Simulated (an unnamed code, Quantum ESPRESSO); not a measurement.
# Mode couplings of Au (Fm-3m) in a second program

Aim: mode couplings and λ of Au (Fm-3m) by double-delta sums in Quantum ESPRESSO. The first relaxation steps of the session are not shown, so no cell shown is the starting entry, unless a step says so.

Main program and level: the unnamed code and Quantum ESPRESSO 7.5; DFT PBE, scalar-relativistic, plane waves, PAW; PAW set soft_1, in the first sound run; inputs show where later runs differ.

Report form: the programs' logs are mostly left out.

## 1. The cell after earlier relaxation steps

Symmetry: Fm-3m, No. 225, cubic system. Conventional cell: a = 4.166 Å, b = 4.166 Å, c = 4.166 Å, α = 90.00°, β = 90.00°, γ = 90.00°. Nearest to Au lie 12 Au at 2.95 Å.

## 2. Relaxation

The structure is brought to rest under this functional. Earlier relaxation steps are not shown.

input.yaml reads:

```yaml
crystal:
  lattice:
    - [0.0, 2.0830847024, 2.0830847024]
    - [2.0830847024, 0.0, 2.0830847024]
    - [2.0830847024, 2.0830847024, 0.0]
  atoms:
    - { symbol: Au, position: [0.0, 0.0, 0.0] }
kpoints:
  mp_grid: { grid: [12, 12, 12] }
hamiltonian:
  xc: pbe
  pseudopotentials: { kind: paw, paw: { folder: soft_1 } }
scf:
  occupations: { method: gaussian, width: 0.1 }
output:
  forces: true
  stress: true
  eigenvalues: true
relax:
  adjacent_minimum: "off"
  f_tol: 0.005
  max_steps: 80
  cell: { stress_tol: 0.05 }
```

Launch:

```console
dft run input.yaml --threads 4 --pin off --max-ram 12288MiB --backend cpu --events-out ev --progress --plain --runs-dir out
```

Wall time 0.97 s (4 threads of Intel Xeon 6975P-C (Granite Rapids), shared host); peak memory 0.36 GiB; 2.9 s of CPU time.

The steps of the relaxation:

```tsv
step	energy less that of the first step (eV)	largest force component (eV/Å)	pressure (GPa)	volume (Å³)
1	0.0000	0.0000	-0.66	18.08
2	0.0002	0.0000	1.09	17.85
3	-0.0002	0.0000	-0.01	17.99
4	-0.0002	0.0000	-0.01	17.99
```

The log counts 1 steps on a newly chosen plane-wave basis, not all of them marked here; energy and pressure can jump at such steps. Relaxation step 2 was tried and not accepted.

```tsv
conventional cell, symmetrised	before	after	change
a (Å)	4.166	4.159	-0.2 %
b (Å)	4.166	4.159	-0.2 %
c (Å)	4.166	4.159	-0.2 %
volume (Å³/atom)	18.08	17.99	-0.5 %
```

The relaxed structure:

```cif
data_structure
_symmetry_space_group_name_H-M 'P 1'
_symmetry_Int_Tables_number 1
_cell_length_a 2.9412
_cell_length_b 2.9412
_cell_length_c 2.9412
_cell_angle_alpha 60.000
_cell_angle_beta 60.000
_cell_angle_gamma 60.000
_cell_volume 17.99
loop_
_atom_site_label
_atom_site_type_symbol
_atom_site_fract_x
_atom_site_fract_y
_atom_site_fract_z
_atom_site_occupancy
Au1 Au 0.00000 0.00000 0.00000 1
```

This step gave:

```
pressure          : -0.01243 GPa
volume per atom   : 17.99 Å³/atom
metallic on mesh  : yes
gap on the k-mesh : 0 eV
```

The largest force is now zero by symmetry and the largest stress component 0.012 GPa.

## 3. Second program, ground state

ph.x needs a tightly converged ground state on the same k mesh; the cell is that of the step before.

This step: DFT PBE, scalar-relativistic, plane waves, GBRV ultrasoft pseudopotentials (Quantum ESPRESSO 7.5).

pw.in reads:

```
&control
   calculation = 'scf'
   prefix = 'x'
   outdir = './tmp'
   pseudo_dir = './pseudo'
   tprnfor = .true.
   tstress = .true.
/
&system
   ibrav = 0
   nat = 1
   ntyp = 1
   ecutwfc = 45.0
   ecutrho = 360.0
   occupations = 'smearing'
   smearing = 'fd'
   degauss = 0.00734986
   nbnd = 13
/
&electrons
   conv_thr = 1.0d-11
   mixing_beta = 0.5
/
ATOMIC_SPECIES
 Au    196.9666  Au.upf
CELL_PARAMETERS angstrom
     0.000000000    2.079711471    2.079711471
     2.079711471    0.000000000    2.079711471
     2.079711471    2.079711471    0.000000000
ATOMIC_POSITIONS crystal
 Au     0.000000000   0.000000000   0.000000000
K_POINTS automatic
 12 12 12 0 0 0
```

Launch:

```console
OMP_NUM_THREADS=1 mpirun -n 4 pw.x -nk 4 -in pw.in > pw.x.log
```

This step gave:

| Quantity | Value |
| --- | --- |
| pressure | -0.4310 GPa |

With these potentials, mesh and smearing the cell is at -0.43 GPa.

## 4. Second program, linear response: Fermi–Dirac smearing of 0.1 eV

ph.x gives each mode's frequency and linewidth; λ of a mode follows from Gaussian double-delta sums over the k mesh, here at four widths.

ph.in reads:

```
phonons and couplings
&inputph
   prefix = 'x'
   outdir = './tmp'
   tr2_ph = 1.0d-15
   fildyn = 'x.dyn'
   fildvscf = 'dvscf'
   ldisp = .true.
   nq1 = 3
   nq2 = 3
   nq3 = 3
   electron_phonon = 'simple'
   el_ph_ngauss = 0
   el_ph_sigma = 0.00734986
   el_ph_nsigma = 4
   alpha_mix(1) = 0.5
   amass(1) = 196.9666
/
```

Launch:

```console
OMP_NUM_THREADS=1 mpirun -n 4 ph.x -nk 4 -in ph.in > ph.x.log
```

This step gave:

```yaml
highest_frequency_solved_or_plainly_interpolated: 117.5 cm⁻¹
omega_log_against_width: 10.51, 10.13, 9.913, 9.867 meV, at widths 0.1 to 0.4 eV
```

As ph.x prints them, no sum rule imposed; at the zone centre the sum is no linewidth. Double-delta sums:

```tsv
q1	q2	q3	star	mode	omega (meV)	lambda_q, sigma 0.1 eV	lambda_q, sigma 0.2 eV	lambda_q, sigma 0.3 eV	lambda_q, sigma 0.4 eV	half width at sigma 0.2 (meV)
0	0	0	1	1	-0.1523	0	0	0	0	0
0	0	0	1	2	-0.1523	0	0	0	0	0
0	0	0	1	3	-0.1523	0	0	0	0	0
0	0	0.3333	8	1	5.418	0.0142	0.0476	0.0608	0.055	9.51e-4
0	0	0.3333	8	2	5.418	0.0142	0.0476	0.0608	0.055	9.51e-4
0	0	0.3333	8	3	14.4	0.0816	0.0813	0.074	0.0635	0.01154
0	0.3333	0.3333	6	1	7.832	0.042	0.0883	0.0848	0.0748	0.003722
0	0.3333	0.3333	6	2	7.832	0.042	0.0883	0.0848	0.0748	0.003722
0	0.3333	0.3333	6	3	14.57	0.1746	0.1547	0.0951	0.065	0.02246
0	0.3333	-0.3333	12	1	7.695	0.2126	0.1937	0.1426	0.1132	0.007858
0	0.3333	-0.3333	12	2	12.85	0.0673	0.1036	0.0985	0.086	0.0117
0	0.3333	-0.3333	12	3	13.19	0.14	0.1652	0.1499	0.131	0.01969
```

Mean over the q mesh without its centre; few wavevectors enter, so none of the widths can be taken as converged. Coupling constant λ, lambda against Gaussian width:

```tsv
Gaussian width (eV)	coupling constant λ, lambda
0.100	0.287
0.200	0.344
0.300	0.302
0.400	0.255
```

λ runs from 0.287 at 0.1 eV to 0.255 at 0.4 eV.

## 5. Deformation potentials: PseudoDojo files, cutoff 1034.03 eV, Fermi–Dirac smearing of 0.1 eV

The exported deformation potentials allow the same Gaussian double-delta sums that other programs print.

This step: DFT PBE, scalar-relativistic, plane waves, PseudoDojo norm-conserving pseudopotentials (unnamed code).

input.yaml reads:

```yaml
crystal:
  lattice:
    - [0.0, 2.0797114707, 2.0797114707]
    - [2.0797114707, 0.0, 2.0797114707]
    - [2.0797114707, 2.0797114707, 0.0]
  atoms:
    - { symbol: Au, position: [0.0, 0.0, 0.0] }
kpoints:
  mp_grid: { grid: [10, 10, 10] }
hamiltonian:
  xc: pbe
  pseudopotentials: { kind: nc, accuracy: standard }
scf:
  occupations: { method: fermi_dirac, width: 0.1 }
  n_extra_bands: 10
output:
  eigenvalues: true
basis:
  ecutwfc: 1034.033
phonons:
  method: dfpt
  qmesh: [2, 2, 2]
  temperatures: { t_max: 1000, t_step: 50 }
  qpath:
    path:
      - [[0.0, 0.0, 0.0], [0.5, 0.0, 0.5], [0.625, 0.25, 0.625]]
      - [[0.375, 0.375, 0.75], [0.0, 0.0, 0.0], [0.5, 0.5, 0.5], [0.5, 0.25, 0.75], [0.5, 0.0, 0.5]]
    npoints: 10
  electron_phonon_deformation_potentials: { window_half_width: 2.5 }
```

Launch:

```console
dft run input.yaml --threads 4 --pin off --max-ram 12288MiB --backend cpu --events-out ev --progress --plain --runs-dir out
```

Elapsed: 7.8 s, on 4 threads; peak memory 1.4 GiB; 28 s of CPU time.

This step gave:

```
zero point energy                                                              : 0.01541 eV/cell
share of imaginary modes in the plain interpolation between solved wavevectors : 0
highest frequency, solved or plainly interpolated                              : 137.8 cm⁻¹
Debye temperature (second moment)                                              : 163 K
```

Allen's double-delta sum on the run's k mesh, delta = exp(-(x/sigma)^2)/(sigma sqrt(pi)); at the zone centre the sum is no linewidth. Double-delta sums:

```tsv
q1	q2	q3	star	mode	omega (meV)	lambda_q, sigma 0.05 eV	lambda_q, sigma 0.1 eV	lambda_q, sigma 0.2 eV	lambda_q, sigma 0.3 eV	lambda_q, sigma 0.4 eV	half width at sigma 0.2 (meV)	<D²> at sigma 0.2 ((eV/Å)²)	nesting at sigma 0.2 (1/eV²)
0	0	-0.5	4	1	6.573	9.44e-225	1.42e-55	1.29e-14	2.27e-7	9.59e-5	4.61e-16	0.006909	3.41e-15
0	0	-0.5	4	2	6.573	9.44e-225	1.42e-55	1.29e-14	2.27e-7	9.59e-5	4.61e-16	0.006909	3.41e-15
0	0	-0.5	4	3	17.08	2.29e-225	1.01e-55	8.92e-15	1.17e-7	3.91e-5	2.15e-15	0.03229	3.41e-15
0	-0.5	-0.5	3	1	9.344	0.1301	0.06112	0.07777	0.07821	0.07259	0.005621	0.4739	0.1779
0	-0.5	-0.5	3	2	9.344	0.1301	0.06112	0.07777	0.07821	0.07259	0.005621	0.4739	0.1779
0	-0.5	-0.5	3	3	16.43	9.40e-30	5.89e-9	0.002192	0.01326	0.02278	4.90e-4	0.04128	0.1779
```

Mean over the q mesh without its centre; few wavevectors enter, so none of the widths can be taken as converged. Table of coupling constant λ, lambda by Gaussian width:

```tsv
Gaussian width (eV)	coupling constant λ, lambda
0.050	0.112
0.100	0.0524
0.200	0.0676
0.300	0.0727
0.400	0.0721
```

Among the solved wavevectors the lowest mode, translations apart, is 53 cm⁻¹, so these are real on this k mesh.

## 6. Ground state with pw.x

This step: DFT PBE, scalar-relativistic, plane waves, PseudoDojo 0.4.1 norm-conserving pseudopotentials (Quantum ESPRESSO 7.5).

pw.in: that of step 3 with these lines changed.

```diff
@@ -12,4 +12,4 @@
    ntyp = 1
-   ecutwfc = 45.0
-   ecutrho = 360.0
+   ecutwfc = 76.0
+   ecutrho = 304.0
    occupations = 'smearing'
@@ -17,3 +17,3 @@
    degauss = 0.00734986
-   nbnd = 13
+   nbnd = 17
 /
@@ -32,2 +32,2 @@
 K_POINTS automatic
- 12 12 12 0 0 0
+ 10 10 10 0 0 0
```

Launch:

```console
OMP_NUM_THREADS=1 mpirun -n 4 pw.x -nk 4 -in pw.in > pw.x.log
```

Hardware: 4 MPI ranks.

This step gave:

```yaml
pressure: -0.1050 GPa
```

With these potentials, mesh and smearing the cell is at -0.11 GPa.

## 7. Second program, linear response: Fermi–Dirac smearing of 0.1 eV (run 2)

ph.in: that of step 4 with these lines changed.

```diff
@@ -8,5 +8,5 @@
    ldisp = .true.
-   nq1 = 3
-   nq2 = 3
-   nq3 = 3
+   nq1 = 2
+   nq2 = 2
+   nq3 = 2
    electron_phonon = 'simple'
```

Launch:

```console
OMP_NUM_THREADS=1 mpirun -n 4 ph.x -nk 4 -in ph.in > ph.x.log
```

This step gave:

* omega log against width: 9.351, 9.424, 9.771, 10.09 meV, at widths 0.1 to 0.4 eV

As ph.x prints them, no sum rule imposed; at the zone centre the sum is no linewidth. Double-delta sums:

```tsv
q1	q2	q3	star	mode	omega (meV)	lambda_q, sigma 0.1 eV	lambda_q, sigma 0.2 eV	lambda_q, sigma 0.3 eV	lambda_q, sigma 0.4 eV	half width at sigma 0.2 (meV)
0	0	0	1	1	0.3914	0	0	0	0	0
0	0	0	1	2	0.3914	0	0	0	0	0
0	0	0	1	3	0.3914	0	0	0	0	0
0	0	-0.5	4	1	6.575	0	0	0	1.00e-4	0
0	0	-0.5	4	2	6.575	0	0	0	1.00e-4	0
0	0	-0.5	4	3	17.09	0	0	0	0	0
0	-0.5	-0.5	3	1	9.351	0.061	0.0777	0.0781	0.0725	0.005625
0	-0.5	-0.5	3	2	9.351	0.061	0.0777	0.0781	0.0725	0.005625
0	-0.5	-0.5	3	3	16.44	0	0.0022	0.0132	0.0228	4.96e-4
```

Mean over the q mesh without its centre; few wavevectors enter, so none of the widths can be taken as converged. Table of coupling constant λ, lambda by Gaussian width:

```tsv
Gaussian width (eV)	coupling constant λ, lambda
0.100	0.0523
0.200	0.0675
0.300	0.0726
0.400	0.0720
```

λ runs from 0.0523 at 0.1 eV to 0.0720 at 0.4 eV.

## 8. Results

```json
{
  "phonon run of the rows without a label of their own": "PBE, q 2×2×2, k 10×10×10",
  "coupling λ by Gaussian sums at 0.2 eV, Quantum ESPRESSO, GBRV, cutoff 612 eV, q 3×3×3, k 12×12×12": "0.344",
  "coupling λ by Gaussian sums at 0.2 eV, the unnamed code, PseudoDojo, cutoff 1034 eV, q 2×2×2, k 10×10×10": "0.0676",
  "coupling λ by Gaussian sums at 0.2 eV, Quantum ESPRESSO, PseudoDojo, cutoff 1034 eV, q 2×2×2, k 10×10×10": "0.0675"
}
```

Under gradient-corrected functionals ph.x can misplace modes where the density is low; no frozen-phonon run checks these frequencies. With the same potentials, cutoff and meshes the two programs' mean λ differ by at most 0.19 % over the four widths. In the last run that gave them, λ from the Gaussian sums still varies by a factor of 1.4 between widths of 0.1 and 0.4 eV; these sums hold few wavevectors and leave out the zone centre. Spin–orbit coupling, left out here, matters for Au.

[Logs are printed without paths, hosts, clocks, repeated set-up lines and the standing remarks that a program may print on its own settings, such as how far it seeks lower states.]

[Hosts, paths, dates, database ids (printed as entryN), source tags and the programs' standing remarks are cut or masked in the printed files.]
